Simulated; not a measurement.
# How fast states decay through NaLaS2

How good a tunnel barrier is NaLaS2, and along which direction does it leak most?

Main program and level: unnamed code; PBE DFT, plane waves, PAW files, in the first sound run; inputs show where later runs differ.

### Step 1. The starting structure

It takes space group R-3m (No. 166, trigonal). The conventional cell has a = 4.217 Å, b = 4.217 Å, c = 19.851 Å, α = 90.00°, β = 90.00°, γ = 120.00°. Nearest to Na lie 6 S at 2.99 Å. Nearest to La lie 6 S at 2.90 Å. S has 3 La at 2.90 Å and 3 Na at 2.99 Å nearest. Farther neighbours and most contacts between anions are not listed.

### Step 2. The bulk crystal and its band edges

The energy window and the wavevectors of the next steps follow from the band edges, so these are searched first, off the mesh as well.

input.yaml reads:

```yaml
crystal:
  lattice:
    - [2.1085211027, 1.2173552262, 6.6171558455]
    - [-2.1085211027, 1.2173552262, 6.6171558455]
    - [0.0, -2.4347104525, 6.6171558455]
  atoms:
    - { symbol: Na, position: [0.5, 0.5, 0.5] }
    - { symbol: La, position: [0.0, 0.0, 0.0] }
    - { symbol: S, position: [0.74563191, 0.74563191, 0.74563191] }
    - { symbol: S, position: [0.25436809, 0.25436809, 0.25436809] }
kpoints:
  mp_grid: { grid: [6, 6, 6] }
  band_path: { path: [VBM, CBM], npoints: 30 }
scf:
  occupations: { method: fixed }
hamiltonian:
  xc: pbe
output:
  eigenvalues: true
```

Command:

```
> dft run input.yaml --threads 2 --pin off --max-ram 4096MiB --backend cpu --events-out ev --progress --plain --runs-dir out
```

Numbers of over 12 decimals in the logs are rounded to 6 here.

Output:

```text
basis.fft_grid_basis auto: the FFT boxes are laid along the combinations [[1, 0, -1], [0, 1, -1], [0, 0, 1]] of the cell's own vectors, 4.217, 4.217 and 7.051 Å long. The dense box has 30×30×48 points. Along the cell's own vectors, as sized, it would have 48×48×48, 2.56 times as many. Of the 12 symmetry operations that the crystal satisfies within crystal.symmetry.tolerance (time reversal apart; of a slab, those that [...]
Engine: dft, x86_64-unknown-linux-gnu
Pseudopotentials: kind: paw
Pseudopotential: Na, paw, valence charge 9, recommended cutoff 420 eV (normal), Na.paw
Pseudopotential: La, paw, valence charge 11, recommended cutoff 420 eV (normal), La.paw
Pseudopotential: S, paw, valence charge 6, recommended cutoff 420 eV (normal), S.paw
Functional definition: PBE
  parameter kappa = 0.804
  parameter beta = 0.066725
  exchange = pbe_x(kappa = kappa, mu = beta*pi^2/3)
  correlation = pbe_c(beta = beta)
Crystal: 4 atoms, lattice volume = 101.910 Å³
Basis set: ecut = 420 eV, 2003 PW (Γ), FFT grids on a1−a3, a2−a3, a3
Bands: 20, of which v1, the nominal top of the filled ones, is band 16 counted from 1 (15 counted from 0)
Symmetry: 12 space group operations
Space group: R-3m (ITA 166), of the structure as read, at distance tolerance 4.7e-5 Å
k-points: 32 of 216
Non-local potential: Na, projectors of the file, l = 0: 3, l = 1: 2, l = 2: 1
Non-local potential: La, projectors of the file, l = 0: 3, l = 1: 2, l = 2: 2, l = 3: 3
Non-local potential: S, projectors of the file, l = 0: 2, l = 1: 2, l = 2: 2
PAW form: soft (Blöchl's): semilocal exchange-correlation on the pseudo side does not see the compensation charge
PAW one-centre angular grid: Na, 110 points (default); XC on 64 Gauss nodes
PAW one-centre angular grid: La, 590 points (default); XC on 64 Gauss nodes
PAW one-centre angular grid: S, 110 points (default); XC on 64 Gauss nodes
Initial density: superposition of atomic densities (neutral atoms: chi_scale 0, normalization atom), corrected by the library's trained network
Initial wavefunctions: pseudopotential atomic-orbital guess
Functional: x = pbe(κ = 0.804, μ = 0.219515), c = pbe(β = 0.066725)
SCF iter   1: F=—  HF=-9548.094105 eV  |F-HF|=—  |Δ(HF+E_count)|=         —  Δρ=8.18e-4  dr2=3.81e-4  ethr=1.77e-3  ⟨swp⟩=4.2  Hψ=2361  notcnv=0  defer=15
preconditioner: auto → Resta (q_TF=auto, 2.249 Å⁻¹)  ε∞=3.9  [insulator: Δε(μ)=2.566 eV  Ē_g=10.056 eV  n_scr=22 (ndim 8)  ℏωp=17.3 eV  f_vac=0.001  ε∞_Penn≈3.9]
SCF iter   2: F=—  HF=-9548.092112 eV  |F-HF|=—  |Δ(HF+E_count)|=   1.99e-3  Δρ=4.61e-4  dr2=2.84e-4  ethr=1.19e-6  ⟨swp⟩=2.9  Hψ=1637  notcnv=0  defer=63
SCF iter   3: F=—  HF=-9548.092193 eV  |F-HF|=—  |Δ(HF+E_count)|=   8.13e-5  Δρ=1.75e-4  dr2=2.65e-5  ethr=8.89e-7  ⟨swp⟩=2.0  Hψ=835  notcnv=0  defer=38
SCF iter   4: F=—  HF=-9548.092218 eV  |F-HF|=—  |Δ(HF+E_count)|=   2.50e-5  Δρ=5.94e-5  dr2=4.99e-6  ethr=8.27e-8  ⟨swp⟩=2.0  Hψ=1081  notcnv=0  defer=61
SCF iter   5: F=—  HF=-9548.092219 eV  |F-HF|=—  |Δ(HF+E_count)|=   6.57e-7  Δρ=1.62e-5  dr2=3.90e-7  ethr=1.56e-8  ⟨swp⟩=2.3  Hψ=983  notcnv=0  defer=32
SCF iter   6: F=-9548.092219 eV  HF=-9548.092219 eV  |F-HF|=6.19e-9  |Δ(HF+E_count)|=   1.67e-7  Δρ=4.29e-6  dr2=1.81e-8  ethr=3.13e-10  ⟨swp⟩=6.5  Hψ=2677  notcnv=0
SCF 1 converged in 6 iterations: F = -9548.092219 eV  dr2 = 1.81e-8
  greatest PAW one-centre occupation: 0.999 electrons in one spin orbital (limit 2), on the Na atom at site 0 (counted from 0), in its partial waves of l = 0
NSCF: frozen V_eff on 32 k-points
NSCF: frozen V_eff on 32 k-points
[...]
SCF converged after 6 iterations
Free energy (F): -9548.092219 eV
Harris-Foulkes:  -9548.092219 eV  (|F-HF|=6.19e-9)
Internal energy: -9548.092219 eV  (E = F + TS)
E sigma→0 (E₀):  -9548.092219 eV
Fermi energy:    5.306900 eV
--- Per-component energies (eV) ---
  E_band       = -268.118381
  E_kinetic    = 527.087304
  E_local      = -1912.580661  (includes V_loc(G=0)·N_el)
  E_nonlocal   = 268.358693
  E_hartree    = 668.918507
  E_xc         = -373.995314
  E_vxc        = -374.307660  (∫ρ·V_xc dr)
  E_paw        = -6881.132923  (= ΣΔE_a)
  E_vpaw       = -114.511395  (= ΣTr[D̂ρ^β])
  E_aug_tail   = -0.000023  (compensation charges beyond the density's cutoff)
  E_ewald      = -1844.747803
  E_smearing   = -0.000000  (= −TS)
  E_closure    = -0.000000  (closes the sum)
  Σ components = -9548.092219   (vs F -9548.092219, Δ=0.00e0)
--- Band table (eV; the first three rows and the last of 32) ---
  k-point 0: bands = [... 12 lower, 3.8766, 5.2285, 5.2285, 5.2573, 8.9215, 9.0791, 9.0791, 9.1564]
  k-point 1: bands = [... 12 lower, 3.9600, 4.5467, 5.0968, 5.2759, 8.5960, 9.0166, 9.0868, 9.1826]
  k-point 2: bands = [... 12 lower, 4.0086, 4.2976, 4.8751, 5.0157, 8.4681, 8.9977, 9.0073, 9.1447]
  k-point 31: bands = [... 12 lower, 3.9475, 4.0259, 5.1149, 5.1149, 8.8772, 9.1441, 9.1441, 9.1478]
```

Elapsed: 11 s, on 2 threads of Intel Xeon Platinum 8488C (Sapphire Rapids), shared host; peak memory 0.44 GiB.

The column dr2 measures how far the density is from self-consistency, as an energy; F and HF (Harris–Foulkes) agree once it is small.

This step gave:

```yaml
free_energy: -9548.0922 eV
fermi_energy: 5.307 eV
gap_on_the_k_mesh: 2.568 eV
gap_on_path: 2.557 eV, by band count; negative where bands overlap
direct_gap_on_path: 2.960 eV
edge_places_on_path: 0, 0.7293 1/A along the path
```

The electronic bands at the labelled points (eV, zero at the Fermi level (highest filled level under fixed occupations); v1 is the highest filled band, c1 the lowest empty one):

```
  point     v4     v3     v2     v1    c1    c2    c3    c4
    VBM  -1.38  -0.59  -0.23   0.01  3.34  3.70  3.82  3.86
halfway  -1.36  -1.17  -0.39  -0.22  3.05  3.64  3.70  3.78
    CBM  -1.20  -0.84  -0.43  -0.39  2.57  3.61  3.69  3.80
```

The electronic bands as a text plot (rows in eV, shown from -2.5 to 3.8 only; labels by their first letter):

```
    3.7 |++++++++++++++++++++++++++++++++++++++++++++++++++++++++
    3.4 |++++++++++
    3.1 |          +++++++++++++++++++++
    2.9 |                               +++++++++++
    2.6 |                                          ++++++++++++++
    2.3 |
    2.1 |
    1.8 |
    1.5 |
    1.3 |
    1.0 |
    0.8 |
    0.5 |
    0.2 |
    0.0 |***********************
   -0.3 |********************************************************
   -0.6 |***                                   ******************
   -0.8 |   *******                              ****************
   -1.1 |          ******************************    ************
   -1.3 |********************************************************
   -1.6 |*****************************
   -1.9 |            *********  ********
   -2.1 | ***********                   *******
   -2.4 |*                                     ******************
         V                                                      C
```

The searched edges give 2.56 eV, against 2.57 eV on the mesh.

### Step 3. Complex bands, plane (101)

This step: PBE DFT, plane waves, PAW files; complex bands by layer matching along the plane's normal.

The same crystal is laid in a cell whose first two vectors span the (101) plane (indices of the standard conventional cell, whose axes can be ordered otherwise than in the bulk input). At fixed energy and wavevector in the plane the solver finds all kz, real and complex. A few wavevectors are listed, (0, 0), (0, -0.5) and (-0.5, 0) in units of the plane's reciprocal vectors; the slowest state needn't be among them.

input.yaml reads:

```yaml
crystal:
  lattice:
    - [4.2170422054, 0.0, 0.0]
    - [-2.1085211027, 6.7282022287, 0.0]
    - [2.1085211027, 0.6607799661, 3.591789743]
  atoms:
    - { symbol: Na, position: [0.0, 0.5, 0.5] }
    - { symbol: La, position: [0.0, 0.0, 0.0] }
    - { symbol: S, position: [0.50873618, 0.76310427, 0.74563191] }
    - { symbol: S, position: [0.49126382, 0.23689573, 0.25436809] }
kpoints:
  mp_grid: { grid: [7, 7, 7] }
scf:
  occupations: { method: fixed }
hamiltonian:
  xc: pbe
output:
  eigenvalues: true
  transmission:
    leads: [[0, 0]]
    kpoints: [[0.0, 0.0], [0.0, -0.5], [-0.5, 0.0]]
    e_range: [-1.0, 3.56]
    de: 0.11
```

Output:

```text
[...]
Crystal: 4 atoms, lattice volume = 101.910 Å³
Basis set: ecut = 420 eV, 2003 PW (Γ)
Bands: 20, of which v1, the nominal top of the filled ones, is band 16 counted from 1 (15 counted from 0)
Symmetry: 12 space group operations
[...]
k-points: 44 of 343
[...]
SCF iter   1: F=—  HF=-9548.094315 eV  |F-HF|=—  |Δ(HF+E_count)|=         —  Δρ=8.14e-4  dr2=4.30e-4  ethr=1.77e-3  ⟨swp⟩=4.2  Hψ=3267  notcnv=0  defer=26
[...]
SCF iter   6: F=-9548.092523 eV  HF=-9548.092523 eV  |F-HF|=3.82e-8  |Δ(HF+E_count)|=   3.21e-7  Δρ=7.11e-6  dr2=9.20e-8  ethr=3.13e-10  ⟨swp⟩=7.1  Hψ=3720  notcnv=0
SCF 1 converged in 6 iterations: F = -9548.092523 eV  dr2 = 9.20e-8
[...]
transmission: 5 of 15 steps passed
transmission: 10 of 15 steps passed
transmission: 15 of 15 steps passed
SCF converged after 6 iterations
Free energy (F): -9548.092523 eV
[...]
Internal energy: -9548.092523 eV  (E = F + TS)
E sigma→0 (E₀):  -9548.092523 eV
Fermi energy:    5.306970 eV
[...]
--- Band table (eV; the first three rows and the last of 44) ---
  k-point 0: bands = [... 12 lower, 3.8765, 5.2283, 5.2283, 5.2572, 8.9211, 9.0789, 9.0789, 9.1560]
  k-point 1: bands = [... 12 lower, 3.9423, 4.6963, 5.1235, 5.2864, 8.6372, 9.0241, 9.0986, 9.1796]
  k-point 2: bands = [... 12 lower, 4.0125, 4.1340, 5.0144, 5.0312, 8.4833, 8.9970, 9.0168, 9.1699]
  k-point 43: bands = [... 12 lower, 3.9365, 4.0458, 4.7666, 5.0883, 8.5748, 8.6969, 8.9721, 9.1300]
--- Transmission ---
  basis      : 245 plane waves across, 5 finite elements along
  points     : 3, as listed
  energies   : 42 from -1.000000 to 3.510000 eV about the Fermi level, 0.110000 eV apart; the leads are filled to 1.306283 eV, and channels, transmission and decay are at 1.310000 eV
  crystal 0  : S2La1Na1, at the sites [0, 0], period 3.5918 Å: whole cells are its period
    offset         : up to 0.0000 Å between an atom of the period and one for which it stands
    channels       : 0.000000e0 a spin
    conductance    : none, the energies end too early or step too widely for 300 K: set another output.transmission.e_range or a lower de, or, where they end at an eighth of basis.ecutwfc, a higher one
    slowest decay  : 0.2819 /Å at (0.0000, 0.0000)
```

Elapsed: 42 s, on 2 threads; peak memory 0.8 GiB.

This step gave:

| Item | Value |
| --- | --- |
| free energy | -9548.0925 eV |
| gap on the k-mesh | 2.613 eV |
| level to which the leads are filled | 1.306 eV from the Fermi level |
| decay constant at the filling level, zone centre | 0.2819 Å⁻¹ |
| decay constant at the filling level, slowest listed point | 0.2819 Å⁻¹ |

K parallel (0, 0); values up to 1.5 1/Å, a degenerate pair printed once or twice; energies at which all values exceed this have no row. Im kz of the slowest decaying states against energy, zero at the highest filled level on the SCF mesh:

```
energy (eV)  decay 1 (Å⁻¹)  decay 2 (Å⁻¹)  decay 3 (Å⁻¹)  decay 4 (Å⁻¹)
      -1.00          0.321          0.330          0.752           1.19
      -0.78         0.0794          0.336          0.345          0.745
      -0.56         0.0546          0.312          0.327          0.739
      -0.34         0.0909          0.172          0.292          0.734
      -0.12          0.187          0.202          0.344          0.729
      -0.01         0.0618         0.0801          0.172          0.234
       0.10          0.127          0.190          0.259          0.259
       0.32          0.182          0.275          0.300          0.348
       0.54          0.218          0.320          0.332          0.397
       0.76          0.243          0.351          0.357          0.429
       0.98          0.262          0.371          0.378          0.450
       1.20          0.276          0.386          0.396          0.463
       1.53          0.290          0.399          0.418          0.473
       1.75          0.295          0.402          0.429          0.473
       1.97          0.297          0.401          0.437          0.470
       2.19          0.296          0.397          0.442          0.463
       2.41          0.292          0.387          0.442          0.453
       2.63          0.286          0.369          0.433          0.439
       2.85          0.277          0.339          0.406          0.422
       3.07          0.264          0.293          0.325          0.330
       3.29          0.247          0.302          0.332          0.378
       3.51          0.225          0.270          0.316          0.363
```

K parallel (0, -0.5); values up to 1.5 1/Å, a degenerate pair printed once or twice; energies at which all values exceed this have no row. Table of Im kz of the slowest decaying states by energy, zero at the highest filled level on the SCF mesh:

```
energy (eV)  decay 1 (Å⁻¹)  decay 2 (Å⁻¹)  decay 3 (Å⁻¹)  decay 4 (Å⁻¹)
      -1.00         0.0792          0.111          0.287          0.858
      -0.78          0.316          0.833           1.02           1.09
      -0.67         0.0231         0.0799          0.300          0.820
      -0.45         0.0528          0.117          0.794          0.936
      -0.23          0.257          0.469          0.769          0.863
      -0.12         0.0937         0.0941          0.181          0.300
      -0.01          0.145          0.160          0.271          0.332
       0.10          0.180          0.201          0.325          0.357
       0.21          0.206          0.233          0.364          0.377
       0.43          0.245          0.280          0.406          0.418
       0.65          0.274          0.314          0.424          0.453
       0.76          0.286          0.328          0.430          0.466
       0.98          0.305          0.352          0.436          0.484
       1.20          0.320          0.372          0.436          0.496
       1.31          0.326          0.381          0.432          0.500
       1.53          0.336          0.399          0.421          0.504
       1.75          0.343          0.400          0.421          0.500
       1.86          0.346          0.385          0.436          0.472
       2.08          0.343          0.349          0.430          0.447
       2.30          0.274          0.350          0.412          0.427
       2.41          0.219          0.349          0.402          0.417
       2.63          0.347          0.378          0.395          0.467
       2.74          0.345          0.364          0.384          0.459
       2.96          0.335          0.340          0.358          0.441
       3.18          0.310          0.321          0.332          0.420
       3.29          0.293          0.301          0.328          0.409
       3.51          0.168          0.280          0.319          0.396
```

K parallel (-0.5, 0); values up to 1.5 1/Å, a degenerate pair printed once or twice; energies at which all values exceed this have no row. Table of Im kz of the slowest decaying states by energy, zero at the highest filled level on the SCF mesh:

```
energy (eV)  decay 1 (Å⁻¹)  decay 2 (Å⁻¹)  decay 3 (Å⁻¹)  decay 4 (Å⁻¹)
      -1.00          0.250          0.409          0.822           1.37
      -0.67          0.186          0.595          0.789           1.33
      -0.34          0.114          0.150          0.638          0.784
      -0.01          0.172          0.223          0.232          0.435
       0.32          0.247          0.275          0.322          0.561
       0.65          0.294          0.303          0.374          0.617
       0.98          0.316          0.325          0.408          0.601
       1.20          0.317          0.340          0.422          0.590
       1.53          0.305          0.354          0.436          0.574
       1.86          0.275          0.358          0.440          0.561
       2.19          0.218          0.351          0.435          0.552
       2.52         0.0833          0.327          0.421          0.548
       2.85          0.268          0.393          0.555          0.695
       3.18          0.344          0.518          0.612          0.772
       3.51          0.319          0.342          0.485          0.606
```

At the listed wavevectors the last open channel is at -0.12 eV and the next at +2.63 eV on the grid. At +1.31 eV, the grid energy nearest the filling level (the middle of the gap on the SCF mesh), the slowest state at the listed wavevectors decays with κ = 0.282 Å⁻¹, its amplitude falling by e over 3.5 Å. Through 1 nm of this crystal that state's transmission falls by exp(−2 × 0.282 Å⁻¹ × 10 Å) = 0.0036.

### Step 4. Decay over the two-dimensional zone

The listed points could miss the slowest state, so one energy near mid-gap is solved on a mesh of 16×8.

input.yaml: that of step 3 with these lines changed.

```diff
@@ -18,6 +18,2 @@
   eigenvalues: true
-  transmission:
-    leads: [[0, 0]]
-    kpoints: [[0.0, 0.0], [0.0, -0.5], [-0.5, 0.0]]
-    e_range: [-1.0, 3.56]
-    de: 0.11
+  transmission: { leads: [[0, 0]], kmesh: [16, 8], e_range: [1.28, 1.29], de: 0.05 }
```

Output:

```text
[...]
Crystal: 4 atoms, lattice volume = 101.910 Å³
Basis set: ecut = 420 eV, 2003 PW (Γ)
Bands: 20, of which v1, the nominal top of the filled ones, is band 16 counted from 1 (15 counted from 0)
Symmetry: 12 space group operations
[...]
k-points: 44 of 343
[...]
SCF iter   1: F=—  HF=-9548.094315 eV  |F-HF|=—  |Δ(HF+E_count)|=         —  Δρ=8.14e-4  dr2=4.30e-4  ethr=1.77e-3  ⟨swp⟩=4.2  Hψ=3267  notcnv=0  defer=26
[...]
SCF iter   6: F=-9548.092523 eV  HF=-9548.092523 eV  |F-HF|=3.82e-8  |Δ(HF+E_count)|=   3.21e-7  Δρ=7.11e-6  dr2=9.20e-8  ethr=3.13e-10  ⟨swp⟩=7.1  Hψ=3720  notcnv=0
SCF 1 converged in 6 iterations: F = -9548.092523 eV  dr2 = 9.20e-8
[...]
transmission: 40 of 330 steps passed
transmission: 80 of 330 steps passed
[...]
transmission: 330 of 330 steps passed
SCF converged after 6 iterations
Free energy (F): -9548.092523 eV
[...]
Internal energy: -9548.092523 eV  (E = F + TS)
E sigma→0 (E₀):  -9548.092523 eV
Fermi energy:    5.306970 eV
[...]
--- Band table (eV; the first three rows and the last of 44) ---
  k-point 0: bands = [... 12 lower, 3.8765, 5.2283, 5.2283, 5.2572, 8.9211, 9.0789, 9.0789, 9.1560]
  k-point 1: bands = [... 12 lower, 3.9423, 4.6963, 5.1235, 5.2864, 8.6372, 9.0241, 9.0986, 9.1796]
  k-point 2: bands = [... 12 lower, 4.0125, 4.1340, 5.0144, 5.0312, 8.4833, 8.9970, 9.0168, 9.1699]
  k-point 43: bands = [... 12 lower, 3.9365, 4.0458, 4.7666, 5.0883, 8.5748, 8.6969, 8.9721, 9.1300]
--- Transmission ---
  basis      : 245 plane waves across, 5 finite elements along
  points     : 66, standing for a mesh of 16 x 8
  energies   : 1 from 1.280000 to 1.280000 eV about the Fermi level; the leads are filled to 1.306283 eV, and channels, transmission and decay are at 1.280000 eV
  crystal 0  : S2La1Na1, at the sites [0, 0], period 3.5918 Å: whole cells are its period
[...]
channels       : 0.000000e0 a spin
    conductance    : none, crystal 0 has no channel at the energies, or these end too early or step too widely for 300 K: set another output.transmission.e_range or a lower de, or, where they end at an eighth of basis.ecutwfc, a higher one
    slowest decay  : 0.2805 /Å at (0.0000, 0.0000)
```

Wall time 98 s (2 threads); peak memory 0.81 GiB.

This step gave:

```
least decay constant on the mesh : 0.2805 Å⁻¹
```

Slowest decay constant (1/Å; 0 where a channel is open) over k1 and k2. At 1.2800 eV from the Fermi level.

Ten even steps from '_' (0.281) to '@' (0.378):
```
==++**##++++##%%==@@%%******++==
********++++****--####++****++++
==******====**==..****++++##++--
--==****++==**==__==**==++****==
==--++##++++****..==**====******
**++++****++####--****++++******
====++******%%@@==%%##++++##**++
--==++****++%%@@==@@%%++****++==
```
Columns: k1 (b1) from -0.5 to 0.438; rows upwards: k2 (b2) from -0.5 to 0.375.

The least value on the mesh is 0.281 Å⁻¹ at +1.28 eV. At that energy the listed points give about 0.280 Å⁻¹ by interpolation, so the mesh holds no clearly slower state.

[end of part 1 of 2]

[Logs are printed without paths, hosts, clocks, repeated set-up lines and the standing remarks that a program may print on its own settings, such as how far it seeks lower states.]

[Hosts, paths, dates, database ids (printed as entryN), source tags and the programs' standing remarks are cut or masked in the printed files.]
